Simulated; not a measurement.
# CsCaF3 (Pm-3m): Cs_i (6-fold void), q = +1, part 2 of 2

How does the lattice of CsCaF3 (Pm-3m) respond to Cs_i (6-fold void) at charge +1, and which states lie at the filling edge? The model is a cell of 60 host atoms with 1 Cs put in.

Plane-wave PAW DFT, PBEsol; relaxation and single points of a defect supercell at fixed charge in a uniform background.

So far: Starting point; Relaxing the atoms, PBEsol.

### Step 3. Single point

Level of this step: plane-wave PAW DFT, PBEsol; single point of a charged defect supercell on the structure relaxed with PBEsol.

Defect states can disperse in a cell of this size, so the energy is taken again at a 2×2×2 shifted mesh, on the relaxed structure. This run also reports how far each state near the gap is spread.

The sampling is now a 2×2×2 shifted mesh.

The input, qp1.point/input.yaml:

```yaml
crystal:
  checkpoint: "../qp1.relax.run"
  host: checkpoint
total_charge: 1
basis:
  ecutwfc: 420
  xc_grid: 2
hamiltonian:
  xc: pbesol
kpoints:
  mp_grid: { grid: [2, 2, 2], shift: [0.5, 0.5, 0.5] }
scf:
  occupations: { method: fermi_dirac, width: 0.01 }
  max_iter: 100
output:
  forces: true
  eigenvalues: true
  charged_corrections:
    epsilon: 2.41
    static_epsilon: 9.75
    defect_position: [0.666667, 0.666667, 0.25]
  eigenstates: { localisation: true }
  populations: true
  band_densities: [{ bands: [v1, v1] }, { bands: [c1, c1] }]
  write_density: true
  write_potential: true
  volumetric_format: npy
checkpoint:
  read: "../qp1.relax.run"
  write: "../qp1.point.run"
  compress: false
  write_wavefunctions: false
  write_every: 100000
```

On the command line:

```sh
$ dft run input.yaml --threads 4 --pin off --max-ram 7536MiB --backend cpu --events-out ev --progress --plain --runs-dir out
```

Numbers of over 12 decimals in the logs are rounded to 6 here.

Log:

```text
[...]
crystal.checkpoint: the structure is that of <dir>, a `relax` run, at its step 32: its result, under pbesol at a charge of 1 e; 61 atoms read, 0 with a starting moment; crystal.structure_sha256 for this input is
[...]
Crystal: 61 atoms, lattice volume = 1088.937 Å³
Basis set: ecut = 420 eV, 21293 PW (Γ), exchange–correlation on 144×180×128 points (8 copies of the dense FFT grid, shifted against one another)
Bands: 305, of which v1, the nominal top of the filled ones, is band 244 counted from 1 (243 counted from 0)
Symmetry: 1 space group operations
[...]
k-points: 4 of 8 (time reversal used)
[...]
SCF iter   4: F=-123069.377463 eV  HF=-123069.377463 eV  |F-HF|=1.61e-8  |Δ(HF+E_count)|=   1.05e-7  Δρ=2.78e-6  dr2=7.21e-8  ethr=2.05e-11  ⟨swp⟩=10.0  Hψ=9232  notcnv=0
SCF 1 converged in 4 iterations: F = -123069.377463 eV  dr2 = 7.21e-8
[...]
SCF converged after 4 iterations
Free energy (F): -123069.377463 eV
[...]
Internal energy: -123069.377463 eV  (E = F + TS)
E sigma→0 (E₀):  -123069.377463 eV
Fermi energy:    7.024993 eV
[...]
--- Forces (eV/Å), atoms counted from 1 ---
  atom   1  Cs     0.00201924    -0.01429597    -0.00251547
  atom   2  Cs    -0.00060836     0.01582966     0.00193165
  [... 3 atoms left out ...]
  atom   6  Ca    -0.00614484     0.01548224     0.00365713
  [... 26 atoms left out ...]
  atom  33  Cs     0.00301407     0.01570180     0.00096656
  atom  34  Ca     0.00624073    -0.01187111     0.00443003
  [... 1 atom left out ...]
  atom  36  Ca     0.00454033    -0.01770261     0.00698376
  [... 1 atom left out ...]
  atom  38  F      0.00495764    -0.00386321     0.00072370
  atom  39  F     -0.00311576     0.00018507     0.00492884
  [... 1 atom left out ...]
  atom  41  F      0.00113585    -0.00062030     0.00246595
  atom  42  F      0.00483552    -0.00463549     0.00270988
  [... 5 atoms left out ...]
  atom  48  Cs    -0.00066085    -0.00072671     0.00193660
  [... 12 atoms left out ...]
  atom  61  Cs    -0.00156184    -0.01315890    -0.00588918
  max |Σ_I F_I| component: 6.86e-5 eV/Å
--- Charged-cell corrections in eV (Makov–Payne, q = +1.000 e, ε = 2.410 of the electrons, 9.750 with the ions) ---
[...]
E_corr1          = +0.806253  (monopole, q²α_M/2εL)
  F Makov-Payne    = n/a  (the rows are of the electrons' constant alone; dft place-levels tells what screens the charge)
[...]
--- Band table (eV) ---
[...]
[... further k-points left out ...]
--- Löwdin populations: 61 sites ---
  site symbol       q [e]
     0     Cs      8.0955
     1     Cs      8.0953
  [... 3 atoms left out ...]
     5     Ca      8.2603
  [... 26 atoms left out ...]
    32     Cs      8.0593
    33     Ca      8.2603
  [... 1 atom left out ...]
    35     Ca      8.2601
  [... 1 atom left out ...]
    37      F      7.7649
    38      F      7.7649
  [... 1 atom left out ...]
    40      F      7.7628
    41      F      7.7629
  [... 5 atoms left out ...]
    47     Cs      8.1108
  [... 12 atoms left out ...]
    60     Cs      8.0592
  spilling = 0.008453 (of n_electrons = 488.000000)
--- Band densities, each state counted as filled ---
  window                                       electrons  max residual (eV)  cut levels
  bands: [v1, v1]                               2.000000            8.9e-10           0
  bands: [c1, c1]                               2.000000             1.8e-4           0
```

It took 1.7 min on 4 threads of Arm Neoverse V1, shared host; peak memory 5.3 GiB.

Under PBEsol at a 2×2×2 shifted mesh the largest force component on this structure is 0.02 eV/Å.

From eigenstates.tsv, first k-point; energies on the run's zero. The participation number counts the atoms that a state is spread over, of 61; bands count from 0.

```csv
spin,band,energy (eV),occupation,participation,largest share on,share
both,238,3.073,2.00,25.5,F40,0.08
both,239,3.089,2.00,22.9,F29,0.08
both,240,3.204,2.00,15.1,F43,0.14
both,241,3.208,2.00,16.3,F54,0.11
both,242,3.237,2.00,7.9,F38,0.19
both,243,3.288,2.00,7.0,F15,0.22
both,244,10.880,0.00,49.1,F57,0.04
both,245,11.030,0.00,22.1,Cs61,0.11
both,246,11.063,0.00,16.2,Cs33,0.15
both,247,11.127,0.00,14.6,Cs61,0.16
both,248,11.192,0.00,21.8,Cs33,0.10
```

Under PBEsol at the first k-point of a 2×2×2 shifted mesh, the highest filled state is spread over 7 of 61 atoms, and the lowest empty one, 7.59 eV above it, is spread over 49 of 61 atoms.

Valence electrons by atom (Löwdin), nearest atoms first, with the excess over far atoms of the same element, which can also hold differences between inequivalent host sites (the log counts sites from 0):

```csv
atom,distance from the centre (Å),electrons,excess
F42,2.03,7.763,-0.001
F41,2.03,7.763,-0.001
Cs48,2.29,8.111,0.009
F39,2.47,7.765,0.001
F38,2.48,7.765,0.001
Cs61,2.67,8.059,-0.043
Cs33,2.68,8.059,-0.042
Ca36,3.22,8.260,0.000
```

Smooth density of the highest filled band in the bc plane at fractional x = 0.667, through the centre, with atoms of Cs and Ca and F within 0.45 Å of it.

Ten steps, logarithmic in the rise over the least value, from '0' (0.0 Å⁻³) to '9' (1.0 Å⁻³), each cell a mean:
```
310221022102576752012110001210136777
200111011001231321001100001110013223
000000000000100010000000000000001001
000000000000000000000000000000000000
000000000000000000000000000000000000
000000000000000000000000000000000000
000000000000000000000000000000000000
000000000000000000000000000000000000
000000000000000000000000000000000000
000000000000000000000000000000000000
000000000000000000000000000000000000
000000000000001100000000000000001100
000000000000000000000000000000000000
000000000000000000000000000000000000
000000000000000000000000000000000000
000000000000000000000000000000000000
000000000000000000000000000000000000
000000000000000000000000000000000000
000000000000000000000000000000000000
000000000000000000000000000000000000
000000000000000000000000000000000000
100111011001221221001100000110012112
310121022102464641012110001110035556
410221022103699962012210001221148998
```
Columns run along b (12.7 Å), rows up along c (9.0 Å). Atoms in or near the plane, at fractional coordinates: Cs at (0.17, 0.00), Ca at (0.41, 0.26), F at (0.39, 0.00), Cs at (0.17, 0.50), Ca at (0.41, 0.75), F at (0.42, 0.50), Ca at (0.92, 0.26), F at (0.94, 0.00), Cs at (0.67, 0.50), Ca at (0.92, 0.75), F at (0.91, 0.50).

Smooth density of the lowest empty band in the bc plane at fractional x = 0.667, through the centre, with atoms of Cs and Ca and F within 0.45 Å of it.

Values in units of 1e-3 Å⁻³, 13 rows by 16 columns, each cell a mean:
```
0.5 0.7 2.6 2.1 0.4 0.5 2.9 1.0 2.4 2.1 3.1 2.4 1.7 1.8 1.6 1.8
1.2 1.0 0.7 0.8 1.2 0.9 0.3 2.4 4.4 4.8 5.3 4.7 4.1 3.5 1.0 0.5
1.4 2.0 2.4 2.2 1.8 1.0 3.1 1.9 3.8 4.9 6.2 5.5 4.0 2.7 2.5 1.7
2.0 2.3 2.4 2.3 2.2 1.7 4.0 2.2 3.0 4.3 5.4 4.9 3.6 1.7 4.4 2.0
2.7 1.7 0.8 1.0 2.4 2.5 0.7 1.0 2.9 2.8 1.9 2.1 3.0 2.1 0.6 1.3
2.2 0.9 2.9 1.8 1.6 1.7 1.8 1.0 1.9 1.0 3.6 2.6 1.3 1.3 1.8 1.0
1.9 0.9 3.1 2.5 1.2 1.3 5.7 2.4 1.4 1.5 4.7 4.3 0.8 0.9 6.3 1.9
2.5 1.1 1.7 1.0 1.9 2.1 0.5 0.7 2.3 1.2 2.0 1.3 2.0 1.8 0.4 1.0
2.6 2.1 1.4 1.7 2.4 2.3 1.7 1.4 2.9 3.5 3.5 3.7 3.5 2.0 1.7 1.6
1.7 2.2 2.6 2.5 2.1 1.2 4.7 2.2 2.9 4.3 5.8 5.4 3.9 1.9 4.6 2.1
1.4 1.7 1.8 1.8 1.7 1.0 1.3 2.1 4.0 4.7 6.0 5.7 4.6 3.6 1.4 1.0
0.9 0.6 1.1 0.7 0.8 0.8 0.4 1.8 3.5 3.4 4.3 4.1 3.7 3.3 0.8 0.4
0.3 1.1 2.8 2.8 0.3 0.5 7.3 0.7 1.4 0.9 2.7 2.1 1.0 1.3 3.8 4.1
```
Columns run along b (12.7 Å), rows up along c (9.0 Å). Atoms in or near the plane, at fractional coordinates: Cs at (0.17, 0.00), Ca at (0.41, 0.26), F at (0.39, 0.00), Cs at (0.17, 0.50), Ca at (0.41, 0.75), F at (0.42, 0.50), Ca at (0.92, 0.26), F at (0.94, 0.00), Cs at (0.67, 0.50), Ca at (0.92, 0.75), F at (0.91, 0.50).

Electrostatic potential energy in the bc plane at fractional x = 0.667, through the centre, with atoms of Cs and Ca and F within 0.45 Å of it. With pseudopotentials it is smooth inside the atoms' cores, unlike the true potential.

Values in eV, 13 rows by 16 columns, each cell a mean:
```
 10  -4 -16 -15   5   4 -18   6   6   1   4   2   2   8  -5 -13
  9   7  -2   2   9   7   1   4   7   8   8   8   7   7   2   4
  6  10   9  10   9  -2 -34 -18   7  10  10  10   9   1 -31 -22
  6  10   9  10   9  -5 -38 -22   7  10  10  10  10  -1 -36 -27
  8   7   0   3   8   6  -5   1   9   7   1   3   9   7  -4  -1
  9  -3 -17 -14   5  10 -10   1   9  -3 -16 -14   5  10 -10   2
  9  -8 -15 -16   3   9 -28 -10   9  -8 -15 -16   3   9 -29  -9
  9   2 -13  -8   7   9   2   6   9   2 -13  -8   7   9   2   6
  7   9   7   8   9   2 -21  -8   8   9   7   8   9   4 -19 -12
  5  10  10  10  10  -6 -40 -25   7  10  10  10  10  -2 -39 -30
  7   9   8   8   9   3 -19  -7   7   9   9  10   9   4 -17 -10
  9   3 -11  -6   8   9   2   7   7   5   6   6   6   8   5   5
  9  -7 -15 -16   4  -1 -33   3   5  -3   2  -1  -1   8 -14 -26
```
Columns run along b (12.7 Å; values clipped at the 3rd and 97th percentile), rows up along c (9.0 Å). Atoms in or near the plane, at fractional coordinates: Cs at (0.17, 0.00), Ca at (0.41, 0.26), F at (0.39, 0.00), Cs at (0.17, 0.50), Ca at (0.41, 0.75), F at (0.42, 0.50), Ca at (0.92, 0.26), F at (0.94, 0.00), Cs at (0.67, 0.50), Ca at (0.92, 0.75), F at (0.91, 0.50).

From the caveats of place-levels on the PBEsol run of this state at a 2×2×2 shifted mesh, each cut to its opening words:

- charge +1: how wide its charge is, is not read beside other atoms or cores, and a band state would take no correction
- charge +1: its alignment with the host at atomic sites is doubtful: a part of the defect, Cs at [0.7815, 0.7756, 0.0029], stands 2.68 Å off the defect's place or the [...]

### Step 4. What came out

```yaml
charge: +1
total_moment: none, the run has no spin polarisation
energy_gained_in_the_first_finished_relaxation_of_this_state_as_set_up: 18.60 eV, from the start as set up
largest_displacement_from_the_places_given_at_the_start: 2.66 Å
neighbours_of_cs61: F 2.65, F 2.66, F 2.66, F 2.67, Cs 3.01, F 3.19, F 3.20, F 3.25 Å
highest_filled_state_at_the_first_k_point: spread over 7 of 61 atoms
lowest_empty_state_at_the_first_k_point: 7.59 eV above it, spread over 49 of 61 atoms
```

At charge +1 the cell relaxes by 18.60 eV from its start (a figure that depends in part on that start) in its first finished relaxation; after the last one (PBEsol) atoms stand up to 2.66 Å from the places given at the start; at the first k-point the highest filled state is spread over 7 of 61 atoms and the lowest empty one lies 7.59 eV above it. place-levels (PBEsol) holds charge +1 at 0 μB, and puts (+1/0) at 7.67 eV (no change of the lowest state) above the valence top, with a gap of 7.10 eV. The energy fell by 18.602 eV from the randomly displaced start; against the sites as typed, Cs61 ends farthest off, by 2.66 Å, once the mean shift is taken out. Cs61 ends 2.67 Å from where it was put, so the defect's name tells the start alone. Against a neutral run at the same places, place-levels reads the difference in charge as wide (3.93 Å where it is widest against the cell, wide from 1.56 Å); the carrier so read can be that of either run. Limits: the images are only 9.0 Å apart; PBEsol makes the gap too small and tends to spread out bound carriers; spin–orbit coupling, which can matter with heavy atoms, is left out.

[Logs are printed without paths, hosts, clocks, repeated set-up lines and the standing remarks that a program may print on its own settings, such as how far it seeks lower states.]

[Hosts, paths, dates, database ids (printed as entryN), source tags and the programs' standing remarks are cut or masked in the printed files.]

[A defect's name tells the site on which it was built; relaxed atoms can leave that site.]

[For some hosts the program warned that the k-mesh of the response run may be too coarse for force constants and the static dielectric constant; such warnings are not shown here.]
